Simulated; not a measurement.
# The self-interstitial Br_i (9-fold void) in SrBr2 (Pnma) at charge 0, part 2 of 2

Aim: the structure, spin and electronic states of Br_i (9-fold void) in SrBr2 (Pnma) with charge 0. The model is a cell of 48 host atoms with 1 Br put in.

Plane-wave PAW DFT, PBEsol; relaxation and single points of a defect supercell.

So far: Starting point; Geometry, PBEsol.

### 3. Single point

Level of this step: plane-wave PAW DFT, PBEsol; single point of a neutral defect supercell on the structure relaxed with PBEsol.

This run also reports how far each state near the gap is spread, and the spin density at the nuclei.

q0_M1.point/input.yaml reads:

```yaml
crystal:
  checkpoint: "../q0_M1.relax.run"
  host: checkpoint
basis:
  ecutwfc: 420
  xc_grid: 2
hamiltonian:
  xc: pbesol
kpoints:
  mp_grid: { grid: [1, 1, 1] }
magnetization:
  spin_polarized: true
  initial_magnetization: 1
  spin_locking: { lock_magnetization: hard }
scf:
  occupations: { method: fermi_dirac, width: 0.01 }
  max_iter: 80
output:
  forces: true
  eigenvalues: true
  charged_corrections:
    epsilon: [3.26, 3.26, 3.29]
    static_epsilon: [6.43, 6.55, 6.35]
    defect_position: [0.560456, 0.60816, 0.297704]
  eigenstates: { localisation: true }
  populations: true
  efg: {}
  band_densities: [{ bands: [v1, v1] }, { bands: [c1, c1] }]
  write_density: true
  write_potential: true
  volumetric_format: npy
checkpoint:
  read: "../q0_M1.relax.run"
  write: "../q0_M1.point.run"
  compress: false
  write_wavefunctions: false
  write_every: 100000
```

Launch:

```sh
$ dft run input.yaml --threads 4 --pin off --max-ram 6594MiB --backend cpu --events-out ev --progress --plain --runs-dir out
```

Numbers of over 12 decimals in the logs are rounded to 6 here.

The log of the run:

```text
[...]
crystal.checkpoint: the structure is that of <dir>, a `relax` run, at its step 8: its result, under pbesol at a charge of 0 e; 49 atoms read, 0 with a starting moment; crystal.structure_sha256 for this input is
Sr: output.efg is read without spin–orbit coupling, which moves field gradients at and beside such atoms by some per cent and up to a factor of two; PAW files take it under magnetization.noncollinear and magnetization.spin_orbit
[...]
Crystal: 49 atoms, lattice volume = 1620.549 Å³
Basis set: ecut = 420 eV, 31671 PW (Γ), exchange–correlation on 200×200×200 points (8 copies of the dense FFT grid, shifted against one another)
Bands: 245, of which v1, the nominal top of the filled ones, is band 196 counted from 1 (195 counted from 0)
Symmetry: 1 space group operations
[...]
k-points: 1
[...]
Starting moments: Σ|m| = 1 μB on 49 of 49 sites; this step starts from the density that it was given
[...]
SCF iter   2: F=-146280.457939 eV  HF=-146280.457939 eV  |F-HF|=5.65e-9  |Δ(HF+E_count)|=   3.26e-9  Δρ=1.77e-7 (↑1.76e-7 ↓1.77e-7)  dr2=3.43e-9  dr2_m=3.97e-11  M=1.000 μB ∫|m|=1.082 μB  ethr=1.38e-12  ⟨swp⟩=7.0  Hψ=2491  notcnv=0
SCF 1 converged in 2 iterations: F = -146280.457939 eV  dr2 = 3.43e-9
[...]
SCF converged after 2 iterations
Magnetization: 1.0000 μB (196.0000 up, 195.0000 down)
Absolute magnetization: 1.0653 μB (∫|ρ↑−ρ↓|, with the PAW one-centre terms)
[...]
Per-site moments (μB) at R_I (Å): [(4.986623809779746e-5, 1.250962), (2.7821976138407592e-5, 1.250734), (4.145252533021678e-5, 1.258111), [... 46 left out ...]
Free energy (F): -146280.457939 eV
[...]
Internal energy: -146280.457939 eV  (E = F + TS)
E sigma→0 (E₀):  -146280.457939 eV
Fermi energy:    3.561627 (↑ 5.362387, ↓ 3.495509) eV
[...]
--- Forces (eV/Å), atoms counted from 1 ---
  atom   1  Sr     0.00297785     0.00051247     0.00472366
  atom   2  Sr     0.00116929    -0.00200873    -0.00110526
  [... 3 atoms left out ...]
  atom   6  Sr    -0.00640737    -0.00007727     0.00184209
  [... 1 atom left out ...]
  atom   8  Sr    -0.00270653    -0.00166320     0.00345543
  [... 9 atoms left out ...]
  atom  18  Br    -0.00122060     0.00047103    -0.00217447
  [... 1 atom left out ...]
  atom  20  Br    -0.00343146    -0.00335530     0.00092282
  [... 4 atoms left out ...]
  atom  25  Br     0.00166152     0.00034472     0.00627249
  [... 6 atoms left out ...]
  atom  32  Br    -0.00297871    -0.00016558     0.00442050
  [... 3 atoms left out ...]
  atom  36  Br    -0.01348018     0.00109014     0.00284438
  [... 9 atoms left out ...]
  atom  46  Br     0.00556126    -0.00317807     0.00336439
  [... 1 atom left out ...]
  atom  48  Br     0.00360721     0.00490919     0.00207118
  atom  49  Br     0.01836861     0.00134006     0.00136854
  max |Σ_I F_I| component: 3.56e-5 eV/Å
--- PAW observables at the nuclei: V_zz in 10²¹ V/m², potentials from the cell's mean, atoms counted from 1 ---
  [... 10 lines on atoms farther from the defect left out ...]
  atom   6  Sr V_zz =    -3.811945   η = 0.3419   by run symmetry: allowed
            electrostatic potential = -5505.778757 V   contact ρ = 400380.186516 e/Å³   contact ρ_s (e/Å³): all electrons -0.053447, valence -0.052976
  [... 2 lines on atoms farther from the defect left out ...]
  atom   8  Sr V_zz =    -3.820330   η = 0.3374   by run symmetry: allowed
[...]
atom  18  Br V_zz =    -5.512242   η = 0.9483   by run symmetry: allowed
[...]
atom  20  Br V_zz =    -5.515707   η = 0.9506   by run symmetry: allowed
[...]
atom  25  Br V_zz =   +26.699601   η = 0.0263   by run symmetry: allowed
[...]
atom  32  Br V_zz =    -4.443546   η = 0.9098   by run symmetry: allowed
[...]
atom  36  Br V_zz =    +7.674050   η = 0.1797   by run symmetry: allowed
[...]
atom  46  Br V_zz =    -4.110554   η = 0.1992   by run symmetry: allowed
[...]
atom  48  Br V_zz =    -4.108394   η = 0.2010   by run symmetry: allowed
[...]
atom  49  Br V_zz =   +47.611161   η = 0.0252   by run symmetry: allowed
[...]
--- Band table (eV) ---
[...]
--- Löwdin populations: 49 sites ---
  site symbol       q [e]    m [muB]
     0     Sr      8.4203    -0.0000
     1     Sr      8.4219    -0.0001
  [... 3 atoms left out ...]
     5     Sr      8.4233    -0.0010
  [... 1 atom left out ...]
     7     Sr      8.4233    -0.0010
  [... 9 atoms left out ...]
    17     Br      7.6641     0.0021
  [... 1 atom left out ...]
    19     Br      7.6641     0.0020
  [... 4 atoms left out ...]
    24     Br      7.4238     0.3423
  [... 6 atoms left out ...]
    31     Br      7.6699     0.0010
  [... 3 atoms left out ...]
    35     Br      7.5963     0.1102
  [... 9 atoms left out ...]
    45     Br      7.6631     0.0153
  [... 1 atom left out ...]
    47     Br      7.6631     0.0154
    48     Br      7.3124     0.4706
  spilling = 0.009806 (of n_electrons = 391.000000)
--- Band densities, each state counted as filled ---
  window                                       electrons  max residual (eV)  cut levels
  bands: [v1, v1]                    1.000000 + 1.000000             6.0e-6           0
  bands: [c1, c1]                    1.000000 + 1.000000             1.4e-5           0
```

Run time: 27 s. Hardware: 4 threads of Arm Neoverse V1, shared host; peak memory 2.6 GiB.

States next to the filling edge at the first k-point, on the run's own zero (eigenstates.tsv). The participation number counts the atoms that a state is spread over, of 49; bands count from 0.

```
spin  band  energy (eV)  occupation  participation  largest share on  share
down   189        2.767        1.00           18.2              Br38   0.12
down   190        2.819        1.00           26.1              Br40   0.07
down   191        2.878        1.00            9.5              Br27   0.28
down   192        2.987        1.00           12.5              Br27   0.24
down   193        3.146        1.00            9.0              Br49   0.27
down   194        3.156        1.00            5.3              Br49   0.34
down   195        3.831        0.00            3.2              Br49   0.43
down   196        7.436        0.00           48.0               Sr9   0.02
down   197        7.871        0.00           42.8              Sr12   0.03
down   198        8.095        0.00           36.2               Sr6   0.06
down   199        8.256        0.00           23.5              Sr16   0.09
  up   190        2.811        1.00           25.1              Br40   0.08
  up   191        2.873        1.00           10.4              Br27   0.26
  up   192        2.977        1.00            9.6              Br27   0.29
  up   193        3.081        1.00            5.9              Br49   0.30
  up   194        3.085        1.00           12.3              Br49   0.21
  up   195        3.292        1.00            4.2              Br49   0.36
  up   196        7.433        0.00           48.0              Br25   0.02
  up   197        7.869        0.00           42.8              Sr12   0.03
  up   198        8.090        0.00           36.1               Sr6   0.06
  up   199        8.252        0.00           22.8              Sr16   0.10
  up   200        8.277        0.00           14.7               Sr4   0.18
```

Under PBEsol at the zone centre alone, the highest filled state is spin up, spread over 4 of 49 atoms, and the lowest empty one, 0.54 eV above it, is spin down, spread over 3 of 49 atoms.

Löwdin populations of the atoms near the centre, and their excess over far atoms of the same element, which can also hold differences between inequivalent host sites (the log counts sites from 0):

```
atom  distance from the centre (Å)  electrons  excess
Br49                          0.40      7.312  -0.359
 Sr6                          3.07      8.423   0.002
 Sr8                          3.08      8.423   0.002
Br36                          3.12      7.596  -0.075
Br46                          3.20      7.663  -0.008
Br48                          3.20      7.663  -0.008
Br25                          3.25      7.424  -0.247
Br32                          3.32      7.670  -0.001
```

The largest moments in the atoms' spheres: Br49 0.40, Br25 0.29, Br36 0.10, Br48 0.01, Br46 0.01, Br37 0.01 μB.

Contact couplings A = (2/3) μ0 ge μB gN μN ρs / (2S h), for each element's most abundant magnetic isotope:

```
atom  isotope  distance from the centre (Å)  contact spin density (e/Å³)  A (MHz)
Br36     79Br                          3.12                        0.635    105.7
Br25     79Br                          3.25                        0.280     46.6
Br49     79Br                          0.40                      -0.0668    -11.1
Br48     79Br                          3.20                       0.0603     10.0
Br46     79Br                          3.20                       0.0598      9.9
Br37     79Br                          6.88                       0.0385      6.4
Br39     79Br                          6.88                       0.0384      6.4
Br20     79Br                          3.44                      -0.0239     -4.0
Br18     79Br                          3.43                      -0.0238     -4.0
Br32     79Br                          3.32                      -0.0155     -2.6
```

Spin density in the ab plane at fractional z = 0.298, through the centre, with atoms of Sr and Br within 0.45 Å of it.

Ten even steps from '0' (0.00 e/Å³) to '9' (0.18 e/Å³), each cell a mean:
```
00000000000000000000000000000000000000000
00000000000000000000000000000000000000000
00000000000000000000000000000000000000000
00000000000000000000000000000000000000000
00000000000000000000000000000000000000000
00000000000000000000000000000000000000000
00000000000000000000000000000000000000000
00000000000000000000001221000000000000000
00000000000000000000269941000000000000000
00000000000000000001364100000000000000000
00000000000000000000036630000000000000000
00000000000000000001476300000000000000000
00000000000000000000000000000000000000000
00000000000000000000001100000000000000000
00000000000000000000010000000000000000000
00000000000000000000000000000000000000000
00000000000000000000000000000000000000000
00000000000000000000000000000000000000000
00000000000000000000000000000000000000000
00000000000000000000000000000000000000000
00000000000000000000000000000000000000000
00000000000000000000000000000000000000000
00000000000000000000000000000000000000000
00000000000000000000000000000000000000000
```
Columns run along a (14.4 Å), rows up along b (14.4 Å). Atoms in or near the plane, at fractional coordinates: Sr at (0.31, 0.36), Sr at (0.81, 0.85), Br at (0.07, 0.63), Br at (0.57, 0.13), Br at (0.32, 0.89), Br at (0.82, 0.39), Br at (0.54, 0.58).

Electrostatic potential energy in the ab plane at fractional z = 0.298, through the centre, with atoms of Sr and Br within 0.45 Å of it. With pseudopotentials it is smooth inside the atoms' cores, unlike the true potential.

Ten even steps from '0' (-64 eV) to '9' (10 eV), each cell a mean:
```
99999999999999999999999999999999999999999
99999999999743479999999999999999987889999
88899999995100379999999999999998521268999
99999999984114799999999999999973000278999
99999999998889999999999999999873114789999
99999999999999999999999999999988788999999
99999999998888999999999999999999999999999
97546899876678899999999999999999999999999
50003899876678999999975568999999899999999
30137999888899999998510038999999999999998
87899999999999999997200279999999999999999
99999999999999999998667899999999999999999
99999999999999999999999999999999999999999
99999999999987678999999999999998423799999
99999999998620037899988999999972002699999
99999999986100058999999999999962137999999
99999999986324789999999999999998899999999
99999999998888999999999999999999999999999
99999999999999999999999999999988778999999
99999999999999999999986447999865578999999
99999999999889999999720016998765689999999
99999999999999999999510158999888899999999
99999999999999999999877899999999999999999
99999999999999999999999999999999999999999
```
Columns run along a (14.4 Å; values clipped at the 3rd and 97th percentile), rows up along b (14.4 Å). Atoms in or near the plane, at fractional coordinates: Sr at (0.31, 0.36), Sr at (0.81, 0.85), Br at (0.07, 0.63), Br at (0.57, 0.13), Br at (0.32, 0.89), Br at (0.82, 0.39), Br at (0.54, 0.58).

Valence density in the ab plane at fractional z = 0.298, through the centre, with atoms of Sr and Br within 0.45 Å of it. It is the smooth field of the valence electrons, not physical close to the nuclei.

Values in e/Å³, 13 rows by 16 columns, each cell a mean:
```
0.2 0.2 0.1 0.1 0.4 0.6 0.2 0.0 0.0 0.0 0.2 0.3 0.1 0.2 0.1 0.1
0.5 0.2 0.0 0.3 0.9 0.9 0.2 0.0 0.0 0.0 0.1 0.1 1.2 2.0 0.4 0.2
0.1 0.0 0.0 0.2 0.5 0.2 0.1 0.1 0.1 0.0 0.0 0.2 1.5 1.1 0.1 0.1
0.1 0.3 0.1 0.1 0.3 0.2 0.2 0.2 0.1 0.0 0.0 0.0 0.1 0.1 0.0 0.0
0.8 0.9 0.3 0.4 0.8 0.2 0.1 0.1 0.5 0.6 0.1 0.1 0.4 0.3 0.0 0.2
0.8 0.5 0.1 0.2 0.1 0.0 0.0 0.5 0.8 0.8 0.1 0.1 0.2 0.1 0.0 0.3
0.1 0.0 0.1 0.3 0.1 0.0 0.1 0.3 0.4 0.2 0.1 0.1 0.1 0.2 0.1 0.1
0.0 0.0 0.1 0.1 0.5 1.4 0.4 0.1 0.4 0.3 0.1 0.2 0.8 0.9 0.2 0.0
0.0 0.0 0.0 0.1 1.8 1.9 0.3 0.2 0.3 0.1 0.0 0.4 0.9 0.5 0.1 0.0
0.1 0.0 0.0 0.1 0.3 0.2 0.0 0.0 0.0 0.1 0.1 0.1 0.2 0.1 0.1 0.2
0.0 0.0 0.0 0.1 0.2 0.2 0.0 0.1 0.5 0.8 0.3 0.3 1.0 0.3 0.2 0.1
0.0 0.0 0.0 0.2 0.4 0.2 0.0 0.3 0.9 0.8 0.2 0.3 0.4 0.1 0.0 0.0
0.0 0.0 0.1 0.1 0.1 0.1 0.1 0.2 0.3 0.1 0.1 0.2 0.1 0.0 0.0 0.0
```
Columns run along a (14.4 Å), rows up along b (14.4 Å). Atoms in or near the plane, at fractional coordinates: Sr at (0.31, 0.36), Sr at (0.81, 0.85), Br at (0.07, 0.63), Br at (0.57, 0.13), Br at (0.32, 0.89), Br at (0.82, 0.39), Br at (0.54, 0.58).

### 4. Results

| Item | Value |
| --- | --- |
| charge | 0 |
| total moment | 1.00 μB, locked in the input |
| energy gained in the first finished relaxation of this state as set up | 0.69 eV, from the start as set up |
| largest displacement from the places given at the start | 0.40 Å |
| neighbours of Br49 | Br 2.95, Sr 3.05, Sr 3.05, Br 3.22, Br 3.23, Br 3.24 Å |
| highest filled state at the first k-point | spin up, spread over 4 of 49 atoms |
| lowest empty state at the first k-point | 0.54 eV above it, spin down, spread over 3 of 49 atoms |
| largest moment in an atom's sphere | 0.40 μB on Br49 |
| largest contact hyperfine coupling | 106 MHz (79Br, Br36) |

What this shows: At charge 0 the cell relaxes by 0.69 eV from its start (a figure that depends in part on that start) in its first finished relaxation; after the last one (PBEsol) atoms stand up to 0.40 Å from the places given at the start; at the first k-point the highest filled state is spread over 4 of 49 atoms and the lowest empty one lies 0.54 eV above it. The energy fell by 0.688 eV from the randomly displaced start; against the sites as typed, Br49 ends farthest off, by 0.40 Å, once the mean shift is taken out. What this leaves open: sampling at the zone centre alone can move energies of charged and open-shell states by tenths of an eV or more in cells of this size; PBEsol makes the gap too small and tends to spread out bound carriers.

[Logs are printed without paths, hosts, clocks, repeated set-up lines and the standing remarks that a program may print on its own settings, such as how far it seeks lower states.]

[Hosts, paths, dates, database ids (printed as entryN), source tags and the programs' standing remarks are cut or masked in the printed files.]

[A defect's name tells the site on which it was built; relaxed atoms can leave that site.]

[For some hosts the program warned that the k-mesh of the response run may be too coarse for force constants and the static dielectric constant; such warnings are not shown here.]
